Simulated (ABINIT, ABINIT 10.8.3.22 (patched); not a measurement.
# InP (F-43m): changed settings of a GW run in ABINIT

A base run on InP (F-43m), then changed inputs.

Main program and level: ABINIT 10.8.3.22 (patched build); LDA and many-body steps on it, plane waves.

The database entry behind the starting cell differs from later determinations by our own check (0.1 to 0.3 % short, probably kX units), so it need not match the best structure at ambient conditions.

## Step 1: The starting structure

Symmetry: F-43m, No. 216, cubic system. Conventional cell: a = 5.861 Å, b = 5.861 Å, c = 5.861 Å, α = 90.00°, β = 90.00°, γ = 90.00°. In has 4 P at 2.54 Å nearest. Nearest to P lie 4 In at 2.54 Å. Farther neighbours are not listed.

The cell and positions come from the Crystallography Open Database and are kept as given unless a step says otherwise.

## Step 2: Screening, 4×4×4 mesh, 25 bands, screening to 87.1 eV

This step: ABINIT 10.8.3.22 (patched build); RPA screening on LDA, plane waves, norm-conserving pseudopotentials.

The RPA dielectric matrix is built and inverted for each q.

run.abi reads:

```
acell 3*1.0 Angstrom
rprim 
  -0.000000000000 2.930500000000 2.930500000000
  2.930500000000 -0.000000000000 2.930500000000
  2.930500000000 2.930500000000 -0.000000000000
ntypat 2
znucl 49 15
natom 2
typat 1 2
xred 
  0.000000000000 0.000000000000 0.000000000000
  0.250000000000 0.250000000000 0.250000000000
pp_dirpath "pseudos"
pseudos "In.upf, P.upf"
ecut 31
ngkpt 4 4 4
nshiftk 1
shiftk 0 0 0
kptopt 1
chksymbreak 0
istwfk *1
occopt 1
irdwfk 1
optdriver 3
nband 25
ecuteps 3.2
inclvkb 2
awtr 1
symchi 1
indata_prefix "in"
outdata_prefix "out"
tmpdata_prefix "tmp"
```

Started as:

```console
> abinit run.abi > log
```

The program printed:

```text
.Version 10.8.3.22 of ABINIT. v10.8.2 released Aug 2026.

 Symmetries : space group F-4 3 m (#216); Bravais cF (face-center cubic)
[... echo of the input left out ...]
== DATASET  1 ==================================================================
-   mpi_nproc: 1, omp_nthreads: -1 (-1 if OMP is not activated)

--- !DatasetInfo
iteration_state: {dtset: 1, }
dimensions: {natom: 2, nkpt: 8, mband: 25, nsppol: 1, nspinor: 1, nspden: 1, mpw: 2826, }
cutoff_energies: {ecut:  31.0, pawecutdg:  -1.0, }
electrons: {nelect:   1.80000000E+01, charge:   0.00000000E+00, occopt:   1.00000000E+00, tsmear:   1.00000000E-02, }

 SCREENING: Calculation of the susceptibility and dielectric matrices

 Based on a program developped by R.W. Godby, V. Olevano, G. Onida, and L. Reining.
 Incorporated in ABINIT by V. Olevano, G.-M. Rignanese, and M. Torrent.
.Using double precision arithmetic ; gwpc =  8

[... cell and pseudopotentials left out ...]
--------------------------------------------------------------------------------

 ==== K-mesh for the wavefunctions ====
 Number of points in the irreducible wedge :     8
[... list of points left out ...]
 Together with 24 symmetry operations and time-reversal symmetry
 yields    64 points in the full Brillouin Zone.

 ==== Q-mesh for the screening function ====
 Number of points in the irreducible wedge :     8
[... list of points left out ...]
 Together with 24 symmetry operations and time-reversal symmetry
 yields    64 points in the full Brillouin Zone.

 setmesh: FFT mesh size selected  =    25x   25x   25
          total number of points  =        15625

 vcoul_init : cutoff-mode = AUXILIARY_FUNCTION
 q-points for optical limit:   1
     1)      0.000010    0.000020    0.000030

- screening: taking advantage of time-reversal symmetry
- Maximum band index for partially occupied states nbvw = 9
- Remaining bands to be divided among processors   nbcw = 16
- Number of bands treated by each node ~16

 Number of electrons calculated from density =   18.0000; Expected =   18.0000
 average of density, n =  0.052993
 r_s =    1.6516
 omega_plasma =   22.2058 [eV]

 calculating chi0 at frequencies [eV] :
  1    0.000000E+00    0.000000E+00
  2    0.000000E+00    2.220578E+01

--------------------------------------------------------------------------------
  q-point number  1        q = ( 0.000000, 0.000000, 0.000000) [r.l.u.]
--------------------------------------------------------------------------------
[... chi0 elements left out ...]
 For q-point:  0.000010 0.000020 0.000030
  dielectric constant = 104.6178
  dielectric constant without local fields = 111.6410

  Average fulfillment of the sum rule on Im[epsilon] for q-point    1 :     26.91  [%]
[... wings left out ...]
  q-point number  2        q = ( 0.250000, 0.000000, 0.000000) [r.l.u.]
--------------------------------------------------------------------------------
[... chi0 elements left out ...]
  Average fulfillment of the sum rule on Im[epsilon] for q-point    2 :     48.89  [%]

 [... 6 further q-points ...]
```

The job ended after 6.3 s (1 MPI rank of Arm Neoverse V2, shared host; peak memory 0.14 GiB).

Numbers from this step:

* ε∞ with local fields, on this mesh, along the program's q direction: 104.6
* the same without local fields: 111.6
* plasma frequency: 22.21 eV
* plane waves in the screening matrix: 89

Local fields lower ε∞ by 6 %. The value itself is an artefact of the mesh, where one narrow direct gap carries too much weight.

## Step 3: Base

The self-energy is evaluated for the states that the input lists, and the levels follow from it, in one-shot runs by the linearised quasiparticle equation.

This step: G0W0 on LDA, plane waves, norm-conserving pseudopotentials.

Edit run.abi of step 2 so:

```diff
@@ -23,8 +23,15 @@
 irdwfk 1
-optdriver 3
+optdriver 4
 nband 25
+gwcalctyp 0
+ecutsigx 31
+symsigma 1
+nkptgw 1
+kptgw 
+  0.0000000000 0.0000000000 0.0000000000
+bdgw 
+  7 13
 ecuteps 3.2
-inclvkb 2
-awtr 1
-symchi 1
+irdscr 1
+ppmodel 1
 indata_prefix "in"
```

Started as:

```console
> abinit run.abi > log
```

The program printed:

```text
.Version 10.8.3.22 of ABINIT. v10.8.2 released Aug 2026.

 Symmetries : space group F-4 3 m (#216); Bravais cF (face-center cubic)
[... echo of the input left out ...]
== DATASET  1 ==================================================================
-   mpi_nproc: 1, omp_nthreads: -1 (-1 if OMP is not activated)

--- !DatasetInfo
iteration_state: {dtset: 1, }
dimensions: {natom: 2, nkpt: 8, mband: 25, nsppol: 1, nspinor: 1, nspden: 1, mpw: 2826, }
cutoff_energies: {ecut:  31.0, pawecutdg:  -1.0, }
electrons: {nelect:   1.80000000E+01, charge:   0.00000000E+00, occopt:   1.00000000E+00, tsmear:   1.00000000E-02, }

 SIGMA: Calculation of the GW corrections

 Based on a program developped by R.W. Godby, V. Olevano, G. Onida, and L. Reining.
 Incorporated in ABINIT by V. Olevano, G.-M. Rignanese, and M. Torrent.
.Using double precision arithmetic ; gwpc =  8

[... cell and pseudopotentials left out ...]
--------------------------------------------------------------------------------

 ==== K-mesh for the wavefunctions ====
 Number of points in the irreducible wedge :     8
[... list of points left out ...]
 Together with 24 symmetry operations and time-reversal symmetry
 yields    64 points in the full Brillouin Zone.

 ==== Q-mesh for screening function ====
 Number of points in the irreducible wedge :     8
[... list of points left out ...]
 Together with 24 symmetry operations and time-reversal symmetry
 yields    64 points in the full Brillouin Zone.

 vcoul_init : cutoff-mode = AUXILIARY_FUNCTION
 q-points for optical limit:   1
     1)      0.000010    0.000020    0.000030
 setmesh: FFT mesh size selected  =    40x   40x   40
          total number of points  =        64000

 Number of electrons calculated from density =   18.0000; Expected =   18.0000
 average of density, n =  0.052993
 r_s =    1.6516
 omega_plasma =   22.2058 [eV]

 === KS Band Gaps ===
  >>>> For spin  1
   Minimum direct gap =   0.4832 [eV], located at k-point      :   0.0000  0.0000  0.0000
   Fundamental gap    =   0.4832 [eV], Top of valence bands at :   0.0000  0.0000  0.0000
                                       Bottom of conduction at :   0.0000  0.0000  0.0000
 SIGMA fundamental parameters:
 PLASMON POLE MODEL  1
 number of plane-waves for SigmaX                 2741
 number of plane-waves for SigmaC and W             89
 number of plane-waves for wavefunctions          2741
 number of bands                                    25
 number of independent spin polarizations            1
 number of spinorial components                      1
 number of k-points in IBZ                           8
 number of q-points in IBZ                           8
 number of symmetry operations                      24
 number of k-points in BZ                           64
 number of q-points in BZ                           64
 number of frequencies for dSigma/dE                 9
 frequency step for dSigma/dE [eV]                0.25
 number of omega for Sigma on real axis              0
 max omega for Sigma on real axis  [eV]           0.00
 zcut for avoiding poles [eV]                     0.10

 EPSILON^-1 parameters (SCR file):
 dimension of the eps^-1 matrix on file             89
 dimension of the eps^-1 matrix used                89
 number of plane-waves for wavefunctions          2741
 number of bands                                    25
 number of q-points in IBZ                           8
 number of frequencies                               2
 number of real frequencies                          1
 number of imag frequencies                          1

 matrix elements of self-energy operator (all in [eV])

 Perturbative Calculation

--- !SelfEnergy_ee
iteration_state: {dtset: 1, }
kpoint     : [   0.000,    0.000,    0.000, ]
spin       : 1
KS_gap     :    0.483
QP_gap     :    0.997
Delta_QP_KS:    0.514
data: !SigmaeeData |
     Band     E0 <VxcDFT>   SigX SigC(E0)      Z dSigC/dE  Sig(E)    E-E0       E
        7   4.304 -12.469 -14.141   2.110   0.772  -0.295 -12.131   0.338   4.642
        8   4.304 -12.469 -14.141   2.110   0.772  -0.295 -12.131   0.338   4.642
        9   4.304 -12.469 -14.141   2.110   0.772  -0.295 -12.131   0.338   4.642
       10   4.788 -11.577  -7.635  -2.861   0.788  -0.269 -10.725   0.852   5.639
       11   8.264 -10.509  -6.421  -3.136   0.796  -0.256  -9.751   0.758   9.022
       12   8.264 -10.509  -6.421  -3.136   0.796  -0.256  -9.751   0.758   9.022
       13   8.264 -10.509  -6.421  -3.136   0.796  -0.256  -9.751   0.758   9.022

== END DATASET(S) ==============================================================
================================================================================

 -outvars: echo values of variables after computation  --------
           etotal      0.0000000000E+00
            nband          25
             nkpt           8
          spgroup         216
 [... the other variables as echoed above ...]

 Calculation completed.
```

The job ended after 2.5 s (1 MPI rank; peak memory 0.17 GiB).

Numbers from this step:

```
G0W0 gap on the points computed              : 0.9970 eV
starting gap on the mesh                     : 0.4833 eV
k of the valence top                         : 0, 0, 0
k of the conduction bottom                   : 0, 0, 0
Z at the valence top                         : 0.772
Z at the conduction bottom                   : 0.788
least direct G0W0 gap on the computed points : 0.9970 eV
```

The gap on the mesh goes from 0.48 eV to 1.00 eV, a correction of +0.51 eV.

## Step 4: No symmetry in the self-energy

Edit run.abi of step 3 so:

```diff
@@ -27,3 +27,3 @@
 ecutsigx 31
-symsigma 1
+symsigma 0
 nkptgw 1
```

Started as:

```console
> abinit run.abi > log
```

The program printed:

```text
.Version 10.8.3.22 of ABINIT. v10.8.2 released Aug 2026.

 Symmetries : space group F-4 3 m (#216); Bravais cF (face-center cubic)
[... echo of the input left out ...]
== DATASET  1 ==================================================================
-   mpi_nproc: 1, omp_nthreads: -1 (-1 if OMP is not activated)

--- !DatasetInfo
iteration_state: {dtset: 1, }
dimensions: {natom: 2, nkpt: 8, mband: 25, nsppol: 1, nspinor: 1, nspden: 1, mpw: 2826, }
cutoff_energies: {ecut:  31.0, pawecutdg:  -1.0, }
electrons: {nelect:   1.80000000E+01, charge:   0.00000000E+00, occopt:   1.00000000E+00, tsmear:   1.00000000E-02, }

 SIGMA: Calculation of the GW corrections

 Based on a program developped by R.W. Godby, V. Olevano, G. Onida, and L. Reining.
 Incorporated in ABINIT by V. Olevano, G.-M. Rignanese, and M. Torrent.
.Using double precision arithmetic ; gwpc =  8

[... cell and pseudopotentials left out ...]
--------------------------------------------------------------------------------

 ==== K-mesh for the wavefunctions ====
 Number of points in the irreducible wedge :     8
[... list of points left out ...]
 Together with 24 symmetry operations and time-reversal symmetry
 yields    64 points in the full Brillouin Zone.

 ==== Q-mesh for screening function ====
 Number of points in the irreducible wedge :     8
[... list of points left out ...]
 Together with 24 symmetry operations and time-reversal symmetry
 yields    64 points in the full Brillouin Zone.

 vcoul_init : cutoff-mode = AUXILIARY_FUNCTION
 q-points for optical limit:   1
     1)      0.000010    0.000020    0.000030
 setmesh: FFT mesh size selected  =    40x   40x   40
          total number of points  =        64000

 Number of electrons calculated from density =   18.0000; Expected =   18.0000
[...]
number of q-points in BZ                           64
 number of frequencies for dSigma/dE                 9
 frequency step for dSigma/dE [eV]                0.25
 number of omega for Sigma on real axis              0
 max omega for Sigma on real axis  [eV]           0.00
 zcut for avoiding poles [eV]                     0.10

 EPSILON^-1 parameters (SCR file):
 dimension of the eps^-1 matrix on file             89
 dimension of the eps^-1 matrix used                89
 number of plane-waves for wavefunctions          2741
 number of bands                                    25
 number of q-points in IBZ                           8
 number of frequencies                               2
 number of real frequencies                          1
 number of imag frequencies                          1

 matrix elements of self-energy operator (all in [eV])

 Perturbative Calculation

--- !SelfEnergy_ee
iteration_state: {dtset: 1, }
kpoint     : [   0.000,    0.000,    0.000, ]
spin       : 1
KS_gap     :    0.483
QP_gap     :    0.997
Delta_QP_KS:    0.514
data: !SigmaeeData |
     Band     E0 <VxcDFT>   SigX SigC(E0)      Z dSigC/dE  Sig(E)    E-E0       E
        7   4.304 -12.469 -14.141   2.109   0.772  -0.295 -12.132   0.338   4.642
        8   4.304 -12.469 -14.141   2.110   0.772  -0.295 -12.131   0.338   4.643
        9   4.304 -12.469 -14.141   2.110   0.772  -0.295 -12.131   0.338   4.642
       10   4.788 -11.577  -7.635  -2.861   0.788  -0.269 -10.725   0.852   5.639
       11   8.264 -10.509  -6.421  -3.136   0.797  -0.255  -9.751   0.759   9.023
       12   8.264 -10.509  -6.421  -3.136   0.796  -0.256  -9.751   0.759   9.023
       13   8.264 -10.509  -6.421  -3.137   0.796  -0.256  -9.752   0.757   9.022

== END DATASET(S) ==============================================================
================================================================================

 -outvars: echo values of variables after computation  --------
           etotal      0.0000000000E+00
            nband          25
             nkpt           8
          spgroup         216
 [... the other variables as echoed above ...]

 Calculation completed.
```

It took 8.5 s on 1 MPI rank; peak memory 0.17 GiB.

Numbers from this step:

| Property | Result |
| --- | --- |
| G0W0 gap on the points computed | 0.9960 eV |
| starting gap on the mesh | 0.4833 eV |
| k of the valence top | 0, 0, 0 |
| k of the conduction bottom | 0, 0, 0 |
| Z at the valence top | 0.772 |
| Z at the conduction bottom | 0.788 |
| least direct G0W0 gap on the computed points | 0.9960 eV |

Against G0W0 in ABINIT (4×4×4 mesh, 25 bands, screening to 87.1 eV, Godby-Needs plasmon pole), the gap moves by −0.001 eV.

## Step 5: Smaller part of the screening matrix

Edit run.abi of step 4 so:

```diff
@@ -27,3 +27,3 @@
 ecutsigx 31
-symsigma 0
+symsigma 1
 nkptgw 1
@@ -33,3 +33,3 @@
   7 13
-ecuteps 3.2
+ecuteps 1.6
 irdscr 1
```

Started as:

```console
> abinit run.abi > log
```

The program printed:

```text
.Version 10.8.3.22 of ABINIT. v10.8.2 released Aug 2026.

 Symmetries : space group F-4 3 m (#216); Bravais cF (face-center cubic)
[... echo of the input left out ...]
== DATASET  1 ==================================================================
-   mpi_nproc: 1, omp_nthreads: -1 (-1 if OMP is not activated)

--- !DatasetInfo
iteration_state: {dtset: 1, }
dimensions: {natom: 2, nkpt: 8, mband: 25, nsppol: 1, nspinor: 1, nspden: 1, mpw: 2826, }
cutoff_energies: {ecut:  31.0, pawecutdg:  -1.0, }
electrons: {nelect:   1.80000000E+01, charge:   0.00000000E+00, occopt:   1.00000000E+00, tsmear:   1.00000000E-02, }

 SIGMA: Calculation of the GW corrections

 Based on a program developped by R.W. Godby, V. Olevano, G. Onida, and L. Reining.
 Incorporated in ABINIT by V. Olevano, G.-M. Rignanese, and M. Torrent.
.Using double precision arithmetic ; gwpc =  8

[... cell and pseudopotentials left out ...]
--------------------------------------------------------------------------------

 ==== K-mesh for the wavefunctions ====
 Number of points in the irreducible wedge :     8
[... list of points left out ...]
 Together with 24 symmetry operations and time-reversal symmetry
 yields    64 points in the full Brillouin Zone.

 ==== Q-mesh for screening function ====
 Number of points in the irreducible wedge :     8
[... list of points left out ...]
 Together with 24 symmetry operations and time-reversal symmetry
 yields    64 points in the full Brillouin Zone.

 vcoul_init : cutoff-mode = AUXILIARY_FUNCTION
 q-points for optical limit:   1
     1)      0.000010    0.000020    0.000030
 setmesh: FFT mesh size selected  =    40x   40x   40
          total number of points  =        64000

 Number of electrons calculated from density =   18.0000; Expected =   18.0000
[...]
number of q-points in BZ                           64
 number of frequencies for dSigma/dE                 9
 frequency step for dSigma/dE [eV]                0.25
 number of omega for Sigma on real axis              0
 max omega for Sigma on real axis  [eV]           0.00
 zcut for avoiding poles [eV]                     0.10

 EPSILON^-1 parameters (SCR file):
 dimension of the eps^-1 matrix on file             89
 dimension of the eps^-1 matrix used                27
 number of plane-waves for wavefunctions          2741
 number of bands                                    25
 number of q-points in IBZ                           8
 number of frequencies                               2
 number of real frequencies                          1
 number of imag frequencies                          1

 matrix elements of self-energy operator (all in [eV])

 Perturbative Calculation

--- !SelfEnergy_ee
iteration_state: {dtset: 1, }
kpoint     : [   0.000,    0.000,    0.000, ]
spin       : 1
KS_gap     :    0.483
QP_gap     :    0.923
Delta_QP_KS:    0.440
data: !SigmaeeData |
     Band     E0 <VxcDFT>   SigX SigC(E0)      Z dSigC/dE  Sig(E)    E-E0       E
        7   4.304 -12.469 -14.141   2.178   0.782  -0.279 -12.073   0.396   4.701
        8   4.304 -12.469 -14.141   2.178   0.782  -0.279 -12.073   0.396   4.701
        9   4.304 -12.469 -14.141   2.178   0.782  -0.279 -12.073   0.396   4.701
       10   4.788 -11.577  -7.635  -2.893   0.797  -0.255 -10.741   0.836   5.624
       11   8.264 -10.509  -6.421  -3.146   0.801  -0.249  -9.755   0.754   9.019
       12   8.264 -10.509  -6.421  -3.146   0.801  -0.249  -9.755   0.754   9.019
       13   8.264 -10.509  -6.421  -3.146   0.801  -0.249  -9.755   0.754   9.019

== END DATASET(S) ==============================================================
================================================================================

 -outvars: echo values of variables after computation  --------
           etotal      0.0000000000E+00
            nband          25
             nkpt           8
          spgroup         216
 [... the other variables as echoed above ...]

 Calculation completed.
```

Wall time 2.1 s (1 MPI rank); peak memory 0.17 GiB.

Numbers from this step:

| Property | Result |
| --- | --- |
| G0W0 gap on the points computed | 0.923 eV |
| starting gap on the mesh | 0.4833 eV |
| k of the valence top | 0, 0, 0 |
| k of the conduction bottom | 0, 0, 0 |
| Z at the valence top | 0.782 |
| Z at the conduction bottom | 0.797 |
| least direct G0W0 gap on the computed points | 0.923 eV |

(Continued in part 2 of 2.)

[Paths, hosts, dates, memory and timing lines, banners, echoed tables and standing remarks are left out of the program output.]

[Logs are printed without paths, hosts, clocks, repeated set-up lines and the standing remarks that a program may print on its own settings, such as how far it seeks lower states.]

[Runs of the session that timed out or met a known fault of the program may be left out.]

[Hosts, paths, dates, database ids (printed as entryN), source tags and the programs' standing remarks are cut or masked in the printed files.]

[G0W0 gaps are taken among the corrected bands and points alone; a level outside them can change the order at an edge.]

[Where the unnamed code stands beside ABINIT at settings called matched, ABINIT's density can come from a denser mesh and the files from another edition; pairs whose starting gaps differed by over 0.03 eV were left out, so agreement reads better than it is.]
